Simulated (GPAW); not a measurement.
# A resonance of the O K edge of IrO2 (Pa-3) against bond length

The cell was scaled uniformly, with the atoms at fixed fractional places, and the O K spectrum of atom 5 (3 Ir at 2.01 Å (trigonal planar, site symmetry 3) at V × 1) was computed each time (GPAW, LDA, excited-electron core hole (neutral cell), 12-atom cell with 4.9 Å between holes, 7×7×7 k points, dipole transitions, Gaussian full width 0.9 eV up to 4 eV, rising linearly to 3.5 eV at 25 eV, without spin-orbit coupling). One of the maxima over 12 eV that can be followed through the series is drawn at random; its energy counts from each run's own zero, the lowest empty level, and is refined by a parabola through three grid points.

| volume | nearest distance R (Å) | maximum (eV) |
| --- | --- | --- |
| V × 0.94 | 1.966 | 13.63 |
| V × 0.97 | 1.986 | ? |
| V × 1 | 2.007 | 13.43 |
| V × 1.03 | 2.027 | 13.31 |
| V × 1.06 | 2.046 | 13.18 |

Q: A scattering resonance should follow E = a + b/R². Fit this to the given rows and predict the maximum at V × 0.97.

With x = 1/R²: 0.25872, 0.24826, 0.24338 and 0.23888 Å⁻², mean 0.24731; the mean of E is 13.388 eV. Σ(x − x̄)(E − Ē) = 0.004861 and Σ(x − x̄)² = 0.0002176, so b = 22.3 eV Å² and a = 13.388 − 22.3 × 0.24731 = 7.86 eV. The line passes the given rows within 0.02 eV. At R = 1.986 Å, x = 0.25354 and E = 13.53 eV. The run gives 13.54 eV: the interpolation misses by -0.01 eV, against a total move of 0.45 eV over the series. The offset a shouldn't be read as the rule's energy origin: the zero itself moves with volume. Over so small a range of R any smooth trend fits this form. The unit cell's mesh shows no gap over 0.35 eV. That is right for a metallic compound; for a small-gap or correlated insulator it would be the fault of the functional or of the assumed magnetic order, and the hole would be screened too well. The holes are only 4.9 Å apart, so the shape is probably not converged with cell size; no larger cell was run here.

Wall times in the study that this comes from, which may hold more runs than are used here (GPAW, LDA, IrO2, 12 atoms, k-mesh 5×5×5, cutoff 500 eV), all on 4 MPI ranks of Intel Xeon 6975P-C (Granite Rapids), shared host:

| run | spectrum's k-mesh | empty bands | core hole | wall time |
| --- | --- | --- | --- | --- |
| SCF | – | – | – | 21 s |
| core-level spectrum | 7×7×7 | 93 | XCH | 90 s |
| core-level spectrum | 7×7×7 | 89 | XCH | 71 s |
| core-level spectrum | 7×7×7 | 91 | XCH | 91 s |
| core-level spectrum | 7×7×7 | 95 | XCH | 97 s |
| core-level spectrum | 7×7×7 | 97 | XCH | 97 s |

[Hosts, paths, dates, database ids (printed as entryN), source tags and the programs' standing remarks are cut or masked in the printed files.]

[Lists of maxima count a maximum above −3 eV only where it reaches 4 % of the highest in the window and stands out from its surroundings by 2 % of it (1.5 % where it reaches 55 %); shoulders and weaker maxima are passed over, and of the rest the first, up to two pre-edge ones and the few strongest are named.]
